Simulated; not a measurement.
# Preparing KAsF6 (R-3) as a host crystal, part 3 of 3

Aim: the runs on the perfect crystal KAsF6 (R-3) that a defect calculation needs first.

Plane-wave PAW DFT, PBEsol; single point of the host's primitive cell on a dense mesh (the session's first sound run).

So far: Set-up; Primitive cell on a dense mesh; Self-consistent run; Defect free supercell relaxed from its symmetric sites.

## 5. Defect free supercell relaxed from displaced atoms

This step: plane-wave PAW DFT, PBEsol; relaxation of the defect-free supercell from random displacements, a test of the host's stability.

Input file pristine.rattled/input.yaml:

```yaml
crystal:
  lattice:
    - [7.4595464627, 4.3067711583, 4.8216464717]
    - [-7.4595464627, 4.3067711583, 4.8216464717]
    - [0.0, -8.6135423166, 4.8216464717]
  atoms:
    - { symbol: K, position: [0.25, 0.25, 0.25] }
    - { symbol: As, position: [0.0, 0.0, 0.0] }
    - { symbol: F, position: [0.1387941429, 0.4622065754, 0.1119757348] }
    - { symbol: F, position: [0.1119757348, 0.1387941429, 0.4622065754] }
    - { symbol: F, position: [0.0377934246, 0.3880242652, 0.3612058571] }
    - { symbol: F, position: [0.3880242652, 0.3612058571, 0.0377934246] }
    - { symbol: F, position: [0.3612058571, 0.0377934246, 0.3880242652] }
    - { symbol: F, position: [0.4622065754, 0.1119757348, 0.1387941429] }
    - { symbol: K, position: [0.25, 0.25, 0.75] }
    - { symbol: As, position: [0.0, 0.0, 0.5] }
    - { symbol: F, position: [0.1387941429, 0.4622065754, 0.6119757348] }
    - { symbol: F, position: [0.1119757348, 0.1387941429, 0.9622065754] }
    - { symbol: F, position: [0.0377934246, 0.3880242652, 0.8612058571] }
    - { symbol: F, position: [0.3880242652, 0.3612058571, 0.5377934246] }
    - { symbol: F, position: [0.3612058571, 0.0377934246, 0.8880242652] }
    - { symbol: F, position: [0.4622065754, 0.1119757348, 0.6387941429] }
    - { symbol: K, position: [0.25, 0.75, 0.25] }
    - { symbol: As, position: [0.0, 0.5, 0.0] }
    - { symbol: F, position: [0.1387941429, 0.9622065754, 0.1119757348] }
    - { symbol: F, position: [0.1119757348, 0.6387941429, 0.4622065754] }
    - { symbol: F, position: [0.0377934246, 0.8880242652, 0.3612058571] }
    - { symbol: F, position: [0.3880242652, 0.8612058571, 0.0377934246] }
    - { symbol: F, position: [0.3612058571, 0.5377934246, 0.3880242652] }
    - { symbol: F, position: [0.4622065754, 0.6119757348, 0.1387941429] }
    - { symbol: K, position: [0.25, 0.75, 0.75] }
    - { symbol: As, position: [0.0, 0.5, 0.5] }
    - { symbol: F, position: [0.1387941429, 0.9622065754, 0.6119757348] }
    - { symbol: F, position: [0.1119757348, 0.6387941429, 0.9622065754] }
    - { symbol: F, position: [0.0377934246, 0.8880242652, 0.8612058571] }
    - { symbol: F, position: [0.3880242652, 0.8612058571, 0.5377934246] }
    - { symbol: F, position: [0.3612058571, 0.5377934246, 0.8880242652] }
    - { symbol: F, position: [0.4622065754, 0.6119757348, 0.6387941429] }
    - { symbol: K, position: [0.75, 0.25, 0.25] }
    - { symbol: As, position: [0.5, 0.0, 0.0] }
    - { symbol: F, position: [0.6387941429, 0.4622065754, 0.1119757348] }
    - { symbol: F, position: [0.6119757348, 0.1387941429, 0.4622065754] }
    - { symbol: F, position: [0.5377934246, 0.3880242652, 0.3612058571] }
    - { symbol: F, position: [0.8880242652, 0.3612058571, 0.0377934246] }
    - { symbol: F, position: [0.8612058571, 0.0377934246, 0.3880242652] }
    - { symbol: F, position: [0.9622065754, 0.1119757348, 0.1387941429] }
    - { symbol: K, position: [0.75, 0.25, 0.75] }
    - { symbol: As, position: [0.5, 0.0, 0.5] }
    - { symbol: F, position: [0.6387941429, 0.4622065754, 0.6119757348] }
    - { symbol: F, position: [0.6119757348, 0.1387941429, 0.9622065754] }
    - { symbol: F, position: [0.5377934246, 0.3880242652, 0.8612058571] }
    - { symbol: F, position: [0.8880242652, 0.3612058571, 0.5377934246] }
    - { symbol: F, position: [0.8612058571, 0.0377934246, 0.8880242652] }
    - { symbol: F, position: [0.9622065754, 0.1119757348, 0.6387941429] }
    - { symbol: K, position: [0.75, 0.75, 0.25] }
    - { symbol: As, position: [0.5, 0.5, 0.0] }
    - { symbol: F, position: [0.6387941429, 0.9622065754, 0.1119757348] }
    - { symbol: F, position: [0.6119757348, 0.6387941429, 0.4622065754] }
    - { symbol: F, position: [0.5377934246, 0.8880242652, 0.3612058571] }
    - { symbol: F, position: [0.8880242652, 0.8612058571, 0.0377934246] }
    - { symbol: F, position: [0.8612058571, 0.5377934246, 0.3880242652] }
    - { symbol: F, position: [0.9622065754, 0.6119757348, 0.1387941429] }
    - { symbol: K, position: [0.75, 0.75, 0.75] }
    - { symbol: As, position: [0.5, 0.5, 0.5] }
    - { symbol: F, position: [0.6387941429, 0.9622065754, 0.6119757348] }
    - { symbol: F, position: [0.6119757348, 0.6387941429, 0.9622065754] }
    - { symbol: F, position: [0.5377934246, 0.8880242652, 0.8612058571] }
    - { symbol: F, position: [0.8880242652, 0.8612058571, 0.5377934246] }
    - { symbol: F, position: [0.8612058571, 0.5377934246, 0.8880242652] }
    - { symbol: F, position: [0.9622065754, 0.6119757348, 0.6387941429] }
basis:
  ecutwfc: 420
  xc_grid: 2
hamiltonian:
  xc: pbesol
kpoints:
  mp_grid: { grid: [1, 1, 1] }
scf:
  occupations: { method: fermi_dirac, width: 0.01 }
  max_iter: 80
output:
  forces: true
relax:
  f_tol: 0.01
  max_steps: 120
  random_displacement: { amplitude: 0.08, seed: 1476 }
checkpoint:
  write: "../pristine.rattled.run"
  compress: false
  write_wavefunctions: false
  write_every: 100000
```

Run with:

```console
$ dft run input.yaml --threads 4 --pin off --max-ram 7536MiB --backend cpu --events-out ev --progress --plain --runs-dir out
```

Numbers of over 12 decimals in the logs are rounded to 6 here.

What it wrote:

```text
[...]
Crystal: 64 atoms, lattice volume = 929.417 Å³
Basis set: ecut = 420 eV, 18215 PW (Γ), exchange–correlation on 144×144×144 points (8 copies of the dense FFT grid, shifted against one another)
Bands: 328, of which v1, the nominal top of the filled ones, is band 264 counted from 1 (263 counted from 0)
Symmetry: 1 space group operations
k-points: 1
[...]
SCF iter   1: F=—  HF=-89073.972398 eV  |F-HF|=—  |Δ(HF+E_count)|=         —  Δρ=1.17e-2  dr2=7.77e-1  ethr=1.77e-3  ⟨swp⟩=5.0  Hψ=1252  notcnv=0  defer=49
[...]
SCF iter   7: F=-89073.740379 eV  HF=-89073.740379 eV  |F-HF|=3.35e-8  |Δ(HF+E_count)|=   5.34e-6  Δρ=1.11e-5  dr2=9.22e-7  ethr=4.73e-10  ⟨swp⟩=4.0  Hψ=880  notcnv=0
SCF 1 converged in 7 iterations: F = -89073.740379 eV  dr2 = 9.22e-7
[...]
relax step   1: F+E_penalty+E_count = -89073.74037940 eV  Δ(F+E_penalty+E_count) = +0.000e0 eV  max|allowed force component| = 4.097e0 eV/Å  Δτ_max = 0.0000 Å  (7 SCF iters, dr2 threshold 2.50e-6 eV, accepted)
[... the SCF cycles and remarks between the steps are left out from here to the last step ...]
relax step   2: F+E_penalty+E_count = -89075.82471868 eV  Δ(F+E_penalty+E_count) = -2.084e0 eV  max|allowed force component| = 2.530e0 eV/Å  Δτ_max = 0.1950 Å  (7 SCF iters, dr2 threshold 1.00e-4 eV, accepted)
relax step   3: F+E_penalty+E_count = -89076.70900592 eV  Δ(F+E_penalty+E_count) = -8.843e-1 eV  max|allowed force component| = 1.291e-1 eV/Å  Δτ_max = 0.1305 Å  (7 SCF iters, dr2 threshold 1.00e-4 eV, accepted)
relax step   4: F+E_penalty+E_count = -89076.73460566 eV  Δ(F+E_penalty+E_count) = -2.560e-2 eV  max|allowed force component| = 7.712e-3 eV/Å  Δτ_max = 0.0796 Å  (7 SCF iters, dr2 threshold 1.04e-6 eV, accepted)
relax step   5: F+E_penalty+E_count = -89076.73460585 eV  Δ(F+E_penalty+E_count) = -1.934e-7 eV  max|allowed force component| = 7.695e-3 eV/Å  Δτ_max = 0.0000 Å  (4 SCF iters, accepted)
relax step   6: F+E_penalty+E_count = -89076.73622156 eV  Δ(F+E_penalty+E_count) = -1.616e-3 eV  max|allowed force component| = 1.513e-2 eV/Å  Δτ_max = 0.0330 Å  (8 SCF iters, accepted)
relax step   7: F+E_penalty+E_count = -89076.73638479 eV  Δ(F+E_penalty+E_count) = -1.632e-4 eV  max|allowed force component| = 6.699e-3 eV/Å  Δτ_max = 0.0070 Å  (6 SCF iters, dr2 threshold 2.28e-7 eV, accepted)
[...]
SCF iter   3: F=-89076.736385 eV  HF=-89076.736385 eV  |F-HF|=2.04e-9  |Δ(HF+E_count)|=   1.82e-9  Δρ=7.68e-7  dr2=1.25e-8  ethr=5.89e-12  ⟨swp⟩=2.0  Hψ=791  notcnv=0
SCF 8 converged in 3 iterations: F = -89076.736385 eV  dr2 = 1.25e-8
relax step   8: F+E_penalty+E_count = -89076.73638488 eV  Δ(F+E_penalty+E_count) = -9.034e-8 eV  max|allowed force component| = 6.683e-3 eV/Å  Δτ_max = 0.0000 Å  (3 SCF iters, accepted)
SCF converged after 3 iterations
Free energy (F): -89076.736385 eV
[...]
Internal energy: -89076.736385 eV  (E = F + TS)
E sigma→0 (E₀):  -89076.736385 eV
Fermi energy:    3.166829 eV
[...]
--- Forces (eV/Å), atoms counted from 1 ---
  atom   1  K      0.00136142    -0.00236679     0.00256503
  atom   2  As    -0.00119977     0.00305030    -0.00349492
  atom   3  F      0.00042843     0.00135478    -0.00133435
  atom   4  F      0.00134343     0.00249163    -0.00220157
  atom   5  F      0.00010402     0.00124411     0.00014358
  atom   6  F     -0.00000858     0.00058662     0.00149505
  atom   7  F      0.00070963     0.00068077    -0.00048372
  atom   8  F     -0.00167387     0.00000551    -0.00185632
  atom   9  K      0.00171285     0.00265973    -0.00395569
  atom  10  As    -0.00450416    -0.00668286    -0.00255021
  atom  11  F     -0.00054130     0.00113297    -0.00164269
  atom  12  F      0.00025350    -0.00108796     0.00167292
  atom  13  F     -0.00053227    -0.00028279     0.00018570
  atom  14  F     -0.00101576    -0.00204010     0.00031324
  atom  15  F     -0.00081823    -0.00119512     0.00083394
  atom  16  F     -0.00090580    -0.00053986    -0.00004718
  atom  17  K      0.00028307    -0.00204844     0.00612766
  atom  18  As    -0.00400182    -0.00203367     0.00022801
  atom  19  F     -0.00014648     0.00004106    -0.00029443
  atom  20  F     -0.00067589     0.00060794     0.00048815
  atom  21  F      0.00286441     0.00286287    -0.00013597
  atom  22  F     -0.00093790    -0.00262759    -0.00287118
  atom  23  F     -0.00185075     0.00025070    -0.00072640
  atom  24  F      0.00053141     0.00061072    -0.00252915
  atom  25  K     -0.00102245     0.00250215     0.00004317
  atom  26  As     0.00483176    -0.00332812    -0.00064215
  atom  27  F      0.00028390    -0.00131290     0.00173570
  atom  28  F     -0.00027422    -0.00079214     0.00134073
  atom  29  F     -0.00076620    -0.00114539     0.00241901
  atom  30  F      0.00066274     0.00011643     0.00090655
  atom  31  F     -0.00075178     0.00118939    -0.00166567
  atom  32  F      0.00052881     0.00006791    -0.00096710
  atom  33  K      0.00008226    -0.00246130     0.00123570
  atom  34  As     0.00602176     0.00600677     0.00296815
  atom  35  F      0.00063991     0.00071171     0.00116328
  atom  36  F     -0.00004702    -0.00170066    -0.00081650
  atom  37  F     -0.00112137    -0.00129406     0.00110484
  atom  38  F      0.00011871     0.00059031     0.00141327
  atom  39  F      0.00058872     0.00084895     0.00029949
  atom  40  F      0.00088048     0.00100569    -0.00068453
[...]
atom  53  F      0.00176748     0.00103956    -0.00212868
  atom  54  F      0.00043727    -0.00209744     0.00122995
  atom  55  F      0.00034479     0.00144835     0.00061016
  atom  56  F      0.00089569     0.00131303    -0.00015051
  atom  57  K     -0.00174673     0.00241191    -0.00283271
  atom  58  As     0.00176143     0.00428255    -0.00070372
  atom  59  F      0.00063006    -0.00053747    -0.00096095
  atom  60  F      0.00023925    -0.00109748    -0.00045247
  atom  61  F     -0.00259543    -0.00258728     0.00007444
  atom  62  F      0.00152440     0.00394053     0.00150451
  atom  63  F      0.00293212     0.00002344     0.00061882
  atom  64  F     -0.00095162    -0.00101632     0.00117232
  max |Σ_I F_I| component: 1.44e-6 eV/Å
--- Relaxed structure (8 steps of the walk, 8 accepted, 0 SCFs on fresh bases) ---
  F+E_penalty+E_count = -89076.73638488 eV   max|allowed force component| = 6.683e-3 eV/Å
  atoms:
    - { symbol: K, position: [0.249779, 0.250480, 0.248906] }
    - { symbol: As, position: [-0.000180, 0.000329, -0.000917] }
    - { symbol: F, position: [0.137950, 0.462541, 0.111919] }
    - { symbol: F, position: [0.112590, 0.138655, 0.461797] }
    - { symbol: F, position: [0.037731, 0.387465, 0.361096] }
    - { symbol: F, position: [0.386968, 0.362239, 0.036444] }
    - { symbol: F, position: [0.361624, 0.038469, 0.386274] }
    - { symbol: F, position: [0.461988, 0.113303, 0.137012] }
    - { symbol: K, position: [0.249807, 0.250539, 0.749328] }
    - { symbol: As, position: [-0.000325, 0.000401, 0.499233] }
    - { symbol: F, position: [0.138248, 0.463029, 0.611900] }
    - { symbol: F, position: [0.112558, 0.138425, 0.961123] }
    - { symbol: F, position: [0.037903, 0.387592, 0.860967] }
    - { symbol: F, position: [0.387258, 0.362376, 0.536818] }
    - { symbol: F, position: [0.361492, 0.037694, 0.886211] }
    - { symbol: F, position: [0.461764, 0.113292, 0.637189] }
    - { symbol: K, position: [0.249676, 0.750357, 0.248723] }
    - { symbol: As, position: [-0.000160, 0.500276, -0.000971] }
    - { symbol: F, position: [0.138046, 0.962301, 0.111599] }
    - { symbol: F, position: [0.112184, 0.638507, 0.460778] }
    - { symbol: F, position: [0.037366, 0.887890, 0.360813] }
    - { symbol: F, position: [0.387616, 0.862220, 0.037332] }
    - { symbol: F, position: [0.361609, 0.538491, 0.386400] }
    - { symbol: F, position: [0.462163, 0.612976, 0.137374] }
    - { symbol: K, position: [0.249914, 0.750275, 0.749043] }
    - { symbol: As, position: [-0.000191, 0.500361, 0.499093] }
    - { symbol: F, position: [0.137713, 0.962057, 0.611720] }
    - { symbol: F, position: [0.112534, 0.638472, 0.961194] }
    - { symbol: F, position: [0.037427, 0.887580, 0.860779] }
    - { symbol: F, position: [0.387057, 0.862407, 0.536813] }
    - { symbol: F, position: [0.361910, 0.538760, 0.886433] }
    - { symbol: F, position: [0.462204, 0.613239, 0.637238] }
    - { symbol: K, position: [0.749820, 0.250382, 0.248971] }
    - { symbol: As, position: [0.499921, 0.000413, -0.000973] }
    - { symbol: F, position: [0.637919, 0.462157, 0.111571] }
    - { symbol: F, position: [0.612462, 0.138883, 0.461259] }
    - { symbol: F, position: [0.537585, 0.387909, 0.360592] }
    - { symbol: F, position: [0.887131, 0.362053, 0.036810] }
    - { symbol: F, position: [0.861643, 0.038698, 0.386673] }
    - { symbol: F, position: [0.962223, 0.113051, 0.137403] }
    - { symbol: K, position: [0.749867, 0.250586, 0.749284] }
    - { symbol: As, position: [0.499777, 0.000641, 0.499056] }
    - { symbol: F, position: [0.638181, 0.462638, 0.611411] }
    - { symbol: F, position: [0.612232, 0.138600, 0.960674] }
    - { symbol: F, position: [0.537773, 0.388010, 0.860613] }
    - { symbol: F, position: [0.887508, 0.362154, 0.537419] }
    - { symbol: F, position: [0.861597, 0.038374, 0.886585] }
    - { symbol: F, position: [0.961877, 0.112839, 0.637648] }
    - { symbol: K, position: [0.749930, 0.750347, 0.248937] }
    - { symbol: As, position: [0.499935, 0.500472, -0.001010] }
    - { symbol: F, position: [0.638387, 0.963148, 0.111841] }
    - { symbol: F, position: [0.612507, 0.638774, 0.460987] }
    - { symbol: F, position: [0.537791, 0.888013, 0.360933] }
    - { symbol: F, position: [0.887078, 0.862199, 0.036969] }
    - { symbol: F, position: [0.861366, 0.537698, 0.386334] }
    - { symbol: F, position: [0.961780, 0.612961, 0.137110] }
    - { symbol: K, position: [0.749973, 0.750401, 0.749227] }
    - { symbol: As, position: [0.499889, 0.500568, 0.498919] }
    - { symbol: F, position: [0.637906, 0.962861, 0.611874] }
    - { symbol: F, position: [0.612868, 0.638692, 0.961488] }
    - { symbol: F, position: [0.537952, 0.887540, 0.861066] }
    - { symbol: F, position: [0.886720, 0.862192, 0.536768] }
    - { symbol: F, position: [0.861705, 0.538070, 0.886206] }
    - { symbol: F, position: [0.961887, 0.613247, 0.637081] }
```

The job ended after 39 s (4 threads of Arm Neoverse V2, shared host; peak memory 1.2 GiB).

Step by step:

| step | energy less that of the first step (eV) | largest force component (eV/Å) |
| --- | --- | --- |
| 1 | 0.0000 | 4.0966 |
| 2 | -2.0843 | 2.5300 |
| 3 | -2.9686 | 0.1291 |
| 4 | -2.9942 | 0.0077 |
| 5 | -2.9942 | 0.0077 |
| 6 | -2.9958 | 0.0151 |
| 7 | -2.9960 | 0.0067 |
| 8 | -2.9960 | 0.0067 |

The atoms that moved most (Å, from the sites as typed, ahead of the random displacement, the mean shift of all atoms taken out):

| atom | dx | dy | dz | length |
| --- | --- | --- | --- | --- |
| F5 | 0.008 | -0.011 | 0.000 | 0.014 |
| F61 | 0.009 | -0.009 | 0.001 | 0.013 |
| F27 | -0.003 | -0.012 | -0.004 | 0.013 |
| F62 | -0.013 | -0.002 | -0.003 | 0.013 |
| F8 | -0.007 | 0.011 | 0.000 | 0.013 |
| F31 | 0.002 | 0.012 | 0.004 | 0.012 |
| F60 | 0.012 | 0.000 | 0.004 | 0.012 |
| F13 | 0.008 | -0.009 | 0.001 | 0.012 |

The relaxation ends 47 meV an atom lower than the displaced start, with a largest force component of 0.0067 eV/Å.

## 6. Results

| Quantity | Value |
| --- | --- |
| supercell relaxed in its symmetry less the displaced and relaxed one | 0.000 eV |
| energy an atom at the zone centre alone less that on the dense mesh | 0.001 eV |

Step 5: The energy fell by 2.996 eV from the randomly displaced start; against the sites as typed, F5 ends farthest off, by 0.01 Å, once the mean shift is taken out. The displaced cell ends within 0.01 eV of the symmetric one relaxed in its symmetry, so no lower structure shows in this supercell. All at zero temperature.

[Logs are printed without paths, hosts, clocks, repeated set-up lines and the standing remarks that a program may print on its own settings, such as how far it seeks lower states.]

[Hosts, paths, dates, database ids (printed as entryN), source tags and the programs' standing remarks are cut or masked in the printed files.]

[Runs of the host that timed out are not shown.]

[For some hosts the program warned that the k-mesh of the response run may be too coarse for force constants and the static dielectric constant; such warnings are not always shown.]
